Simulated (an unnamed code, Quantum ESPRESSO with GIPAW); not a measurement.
## K2Se: NMR parameters from first principles

Aim: the magnetic shielding of every site in K2Se.

Main program and level: Quantum ESPRESSO with GIPAW 8.0dev (patched build); DFT, PBEsol, plane-wave PAW (pslibrary 1.0.0 recipes), scalar-relativistic, GIPAW; a patched development version of the program.

### 1. Starting point

Symmetry: Fm-3m, No. 225, cubic system. Conventional cell: a = 7.676 Å, b = 7.676 Å, c = 7.676 Å, α = 90.00°, β = 90.00°, γ = 90.00°. Nearest to Se lie 8 K at 3.32 Å. K has 4 Se at 3.32 Å nearest. Farther neighbours and most contacts between anions are not listed.

The cell is an entry of the Crystallography Open Database; it need not be the form that is stable at ambient conditions.

A relaxation of the atoms beforehand (unnamed code) moved none by more than 0.003 Å.

### 2. Self-consistent run

The shielding is a linear response of the occupied states, which this run provides. It is converged far beyond what an energy needs, since the response uses the wavefunctions themselves. No empty states are asked for: the response is solved without them. The mesh has a spacing of 0.29 Å⁻¹ at most. The PAW files were made with ld1.x from the pslibrary 1.0.0 recipes, with GIPAW reconstruction switched on.

Input file scf.in:

```
&control
  calculation = 'scf'
  prefix = 'x'
  outdir = './tmp/'
  pseudo_dir = './'
/
&system
  ibrav = 0
  nat = 3
  ntyp = 2
  ecutwfc = 55
  ecutrho = 330
  nbnd = 12
/
&electrons
  conv_thr = 1.0d-10
  mixing_beta = 0.7
  electron_maxstep = 100
/
ATOMIC_SPECIES
  Se 78.971 Se.pbesol-n-kjpaw_psl.1.0.0-gipaw.UPF
  K 39.098 K.pbesol-spn-kjpaw_psl.1.0.0-gipaw.UPF
CELL_PARAMETERS angstrom
  0.00000000 3.83800000 3.83800000
  3.83800000 0.00000000 3.83800000
  3.83800000 3.83800000 0.00000000
ATOMIC_POSITIONS crystal
  Se 0.00000000 0.00000000 0.00000000
  K 0.75000000 0.75000000 0.75000000
  K 0.25000000 0.25000000 0.25000000
K_POINTS automatic
  5 5 5 0 0 0
```

Run with:

```sh
$ mpirun -np 2 pw.x -nk 2 -in scf.in > scf.out
```

The log of the run:

```text
using ibrav=0 with symmetry is DISCOURAGED, use correct ibrav instead

     bravais-lattice index     =            0
     lattice parameter (alat)  =      10.2570  a.u.
     unit-cell volume          =     763.0298 (a.u.)^3
     number of atoms/cell      =            3
     number of atomic types    =            2
     number of electrons       =        24.00
     number of Kohn-Sham states=           12
     kinetic-energy cutoff     =      55.0000  Ry
     charge density cutoff     =     330.0000  Ry
     scf convergence threshold =      1.0E-10
     mixing beta               =       0.7000
     number of iterations used =            8  plain     mixing
     Exchange-correlation= SLA-PW-PSX-PSC
                           (   1   4  10   8   0   0   0)
[...]
Se                6.00    78.97100     Se( 1.00)
     K                 9.00    39.09800     K ( 1.00)

     48 Sym. Ops., with inversion, found
[...]
number of k points=    10
[...]
Dense  grid:    77233 G-vectors     FFT dimensions: (  60,  60,  60)

     Smooth grid:    42087 G-vectors     FFT dimensions: (  50,  50,  50)

     Initial potential from superposition of free atoms

     starting charge      23.9628, renormalised to      24.0000
     Starting wfcs are   20 randomized atomic wfcs

     Self-consistent Calculation

     iteration #  1     ecut=    55.00 Ry     beta= 0.70
     Davidson diagonalization with overlap
     ethr =  1.00E-02,  avg # of iterations =  1.2

     total energy              =    -408.82911405 Ry
     estimated scf accuracy    <       0.26084671 Ry

     iteration #  2     ecut=    55.00 Ry     beta= 0.70
     Davidson diagonalization with overlap
     ethr =  1.09E-03,  avg # of iterations =  3.8

     total energy              =    -408.91281025 Ry
     estimated scf accuracy    <       0.19820499 Ry

     iteration #  3     ecut=    55.00 Ry     beta= 0.70
     Davidson diagonalization with overlap
     ethr =  8.26E-04,  avg # of iterations =  2.3

     total energy              =    -408.95179226 Ry
     estimated scf accuracy    <       0.00177923 Ry

[...]
total energy              =    -408.95319404 Ry
[...]
iteration # 11     ecut=    55.00 Ry     beta= 0.70
     Davidson diagonalization with overlap
     ethr =  2.45E-12,  avg # of iterations =  2.2

     total energy              =    -408.95319404 Ry
     estimated scf accuracy    <          2.7E-10 Ry

     iteration # 12     ecut=    55.00 Ry     beta= 0.70
     Davidson diagonalization with overlap
     ethr =  1.12E-12,  avg # of iterations =  2.0

     End of self-consistent calculation
     [one-electron energies left out]

!    total energy              =    -408.95319404 Ry
     total all-electron energy =     -7262.425357 Ry
     estimated scf accuracy    <          9.4E-11 Ry

     The total energy is the sum of the following terms:
     one-electron contribution =     -54.22005323 Ry
     hartree contribution      =      34.62813037 Ry
     xc contribution           =     -28.74847764 Ry
     ewald contribution        =     -86.69499957 Ry
     one-center paw contrib.   =    -273.91779397 Ry

     convergence has been achieved in  12 iterations
[...]
JOB DONE.
```

Wall time 18 s (2 MPI ranks of Arm Neoverse V1, shared host); peak memory 0.43 GiB; 37 s of CPU time.

It converged in 12 cycles to an estimated accuracy of 9e-11 Ry, on 10 irreducible k-points.

### 3. Magnetic response

A uniform field breaks periodicity, so gipaw.x applies it as a wave of small q and takes the limit. It solves for the first-order states, builds the induced current and gets the field at each nucleus by Biot–Savart; the PAW spheres add what the smooth waves miss near the nuclei. pawproj makes the reconstruction use the PAW data sets' own projectors.

Input file nmr.in:

```
&inputgipaw
  job = 'nmr'
  prefix = 'x'
  tmp_dir = './tmp/'
  restart_mode = 'from_scratch'
  verbosity = 'low'
  q_gipaw = 0.01
  spline_ps = .true.
  conv_threshold = 1.0d-14
  use_nmr_macroscopic_shape = .true.
  pawproj(1) = .true.
  pawproj(2) = .true.
/
```

Run with:

```sh
$ mpirun -np 2 gipaw.x -nk 2 -in nmr.in > nmr.out
```

The log of the run:

```text
[banner, memory and clock lines left out]
[a note of our patched build left out]

     Parallelizing q-star over 1 images

     IMPORTANT: XC functional enforced from input :
     Exchange-correlation= PBESOL
                           (   1   4  10   8   0   0   0)
     Any further DFT definition will be discarded
     Please, verify this is what you really want
[...]
projs nearly linearly dependent: l=0  n1,n2= 1, 2  s=  0.99222701
[...]
projs nearly linearly dependent: l=0  n1,n2= 1, 2  s=  0.99583929
[...]
alpha_pv=     58.2993 eV

     spline_ps is .false., expect some extrapolation errors

     q-space interpolation up to    66.00 Rydberg

     GIPAW job: nmr
     NMR macroscopic correction: yes
             0.6667          0.0000          0.0000
             0.0000          0.6667          0.0000
             0.0000          0.0000          0.6667
[...]
Computing the magnetic susceptibility     isolve=0    ethr=  0.1000E-13
     Starting from scratch
     k-point #    1 of     5      pool #  1    cpu time:       1.8
[...]
End of magnetic susceptibility calculation

     f-sum rule (1st term):
           -26.1715          0.0000         -0.0000
             0.0000        -26.1715          0.0000
            -0.0000          0.0000        -26.1715

     f-sum rule (2nd term):
            -0.2346          0.0000         -0.0000
             0.0000         -0.2346         -0.0000
            -0.0000         -0.0000         -0.2346

     f-sum rule (should be   -26.4015):
           -26.4061          0.0000         -0.0000
             0.0000        -26.4061          0.0000
            -0.0000          0.0000        -26.4061

[... susceptibilities left out ...]
     Contributions to the NMR chemical shifts: -------------------------------

     Macroscopic shape contribution in ppm:                    7.39
             7.3875          0.0000          0.0000
             0.0000          7.3875          0.0000
             0.0000         -0.0000          7.3875

     Core contribution in ppm:

     Atom  1  Se  pos: (  0.000000  0.000000  0.000000)  core sigma:        2990.25
     Atom  2  K   pos: (  1.060660  1.060660  1.060660)  core sigma:        1192.38
     Atom  3  K   pos: (  0.353553  0.353553  0.353553)  core sigma:        1192.38

     Bare contribution in ppm:

     Atom  1  Se  pos: (  0.000000  0.000000  0.000000)  bare sigma:          46.57
[...]
Atom  2  K   pos: (  1.060660  1.060660  1.060660)  bare sigma:         103.57
[...]
Atom  3  K   pos: (  0.353553  0.353553  0.353553)  bare sigma:         103.57
[...]
Diamagnetic contribution in ppm:

     Atom  1  Se  pos: (  0.000000  0.000000  0.000000)  dia sigma:         -12.65
[...]
Atom  2  K   pos: (  1.060660  1.060660  1.060660)  dia sigma:          -3.59
[...]
Atom  3  K   pos: (  0.353553  0.353553  0.353553)  dia sigma:          -3.59
[...]
Paramagnetic contribution in ppm:

     Atom  1  Se  pos: (  0.000000  0.000000  0.000000)  para sigma:       -1488.91
[...]
Atom  2  K   pos: (  1.060660  1.060660  1.060660)  para sigma:        -367.59
[...]
Atom  3  K   pos: (  0.353553  0.353553  0.353553)  para sigma:        -367.59
[...]
Paramagnetic US occ-occ contribution in ppm:

     Atom  1  Se  pos: (  0.000000  0.000000  0.000000)  para_oo sigma:           2.94
[...]
Atom  2  K   pos: (  1.060660  1.060660  1.060660)  para_oo sigma:          -0.18
[...]
Atom  3  K   pos: (  0.353553  0.353553  0.353553)  para_oo sigma:          -0.18
[...]
Paramagnetic US L_R Q_R contribution in ppm:

     Atom  1  Se  pos: (  0.000000  0.000000  0.000000)  para_lq sigma:         451.07
[...]
Atom  2  K   pos: (  1.060660  1.060660  1.060660)  para_lq sigma:         112.36
[...]
Atom  3  K   pos: (  0.353553  0.353553  0.353553)  para_lq sigma:         112.36
[...]
Total NMR chemical shifts in ppm: ---------------------------------------
     (adopting the Simpson convention for anisotropy and asymmetry)-----------

     Atom  1  Se  pos: (  0.000000  0.000000  0.000000)  Total sigma:        1996.65
          1996.6472          0.0000          0.0000
             0.0000       1996.6472          0.0000
             0.0000          0.0000       1996.6472

     Se      1    anisotropy:      0.00    eta:    0.0000
[...]
Atom  2  K   pos: (  1.060660  1.060660  1.060660)  Total sigma:        1044.33
          1044.3315          0.0000         -0.0000
             0.0000       1044.3315         -0.0000
            -0.0000         -0.0000       1044.3315

     K       2    anisotropy:      0.00    eta:    0.0000
[...]
Atom  3  K   pos: (  0.353553  0.353553  0.353553)  Total sigma:        1044.33
[... its tensor is left out ...]
```

The job ended after 2.8 min (2 MPI ranks; peak memory 0.38 GiB).

The f-sum rule is met to 0.0046 of 26.4 (0.02 %). Converged shieldings require that this miss be small, but a small miss does not prove them.

From the symmetric part of each tensor, with principal values σ11 ≤ σ22 ≤ σ33: σ_iso is their mean, the span is σ33 − σ11 and the skew 3(σ_iso − σ22)/span. (gipaw.x prints an anisotropy in another convention.)

```tsv
site	atom no.	atoms in cell	σ_iso (ppm)	span (ppm)	skew
Se	1	1	1989.3	0.0	-
K	2	2	1036.9	0.0	-
```

The printed totals hold a macroscopic shape term of 7.4 ppm, which is taken off the shieldings here and below (some reference lines add a sphere's term back, as they say). It is the term of a spherical sample, from the valence susceptibility, a rough estimate, since the susceptibility converges slowly and lacks part of the PAW terms. Differences within the crystal don't depend on it, but shieldings of different compounds can't be compared to better than a few ppm without it.

Se and K sit on cubic site symmetry, where the tensor must be isotropic.

The quadrupolar nuclei (39K) sit on sites where the field gradient vanishes by symmetry, so they have no quadrupolar coupling.

### 4. Sites, surroundings and shifts

Covalently bonded atoms count as neighbours within 1.18 times the sum of their radii. Otherwise a cation's neighbours lie within 1.2 times its shortest bond (1.3 for large cations, each anion's radius taken off where they differ), and an anion's are the cations that count it.

```tsv
site	atom no.	atoms in cell	surroundings	bonds (Å)	σ_iso (ppm)
Se	1	1	bound to K8	3.324	1989.3
K	2	2	KSe4	3.324	1036.9
```

### 5. Cost against result

Each row names what was changed: another cutoff tests the basis; another mesh tests the sampling of the zone; another functional shows how far the paramagnetic term hangs on the exchange-correlation form.

Changes of σ_iso (ppm) against the run above (PBEsol, cutoffs 55 and 330 Ry, mesh 5×5×5, 6.3 min). Times are CPU times of pw.x and gipaw.x together, on 2 MPI ranks of Arm Neoverse V1, shared host; on a shared host they are rough. A run is marked as doubtful where the f-sum miss passes 0.015 electrons, or that much for each three atoms in larger cells (with Tl, Pb, Hg, Bi or Sn a third of that, or a mesh spacing over 0.26 Å⁻¹), or where the susceptibility is unphysically large.

```tsv
run	CPU time	f-sum miss	Se	K
cutoffs 70 and 420 Ry	8.9 min	0.0027	-0.1	+0.8
mesh 3×3×3 (marked)	2.7 min	0.076	-337.6	-27.7
Wu-Cohen	6.2 min	0.0046	+14.7	+4.3
PBE	6.2 min	0.0043	+39.8	+10.8
```

The largest move is -337.6 ppm, on Se, from mesh 3×3×3.

### 6. Summary of results

```yaml
77se_shielding_without_shape_term: 1989.3 ppm
39k_shielding_without_shape_term: 1036.9 ppm
```

77Se has one site (bound to K8), with isotropic shielding 1989.3 ppm (shape term left out). A shift needs a reference, δ = σ_ref − σ, fixed on measured compounds; for 77Se of this kind at this level too few were at hand, or they scattered too widely about a line, so none is given. Going to cutoffs 70 and 420 Ry changes no isotropic shielding by more than 0.77 ppm, so the main run is converged in that respect. A finer mesh was not carried through on these files. The largest change with the functional is 39.8 ppm in absolute shielding; part of that drops out once each functional has its own reference line. This build of gipaw.x prints that it is not audited and that its numbers are no references by themselves. It also reports spline_ps as false although the input sets it; why was not traced.

[Banner, clock, file and message-heading lines were taken out of the pw.x and gipaw.x logs.]

[Logs are printed without paths, hosts, clocks, repeated set-up lines and the standing remarks that a program may print on its own settings, such as how far it seeks lower states.]

[Hosts, paths, dates, database ids (printed as entryN), source tags and the programs' standing remarks are cut or masked in the printed files.]

[Where no reference line passes its bar on scatter, no shift is given, so a measured shift of this compound may stand uncompared.]
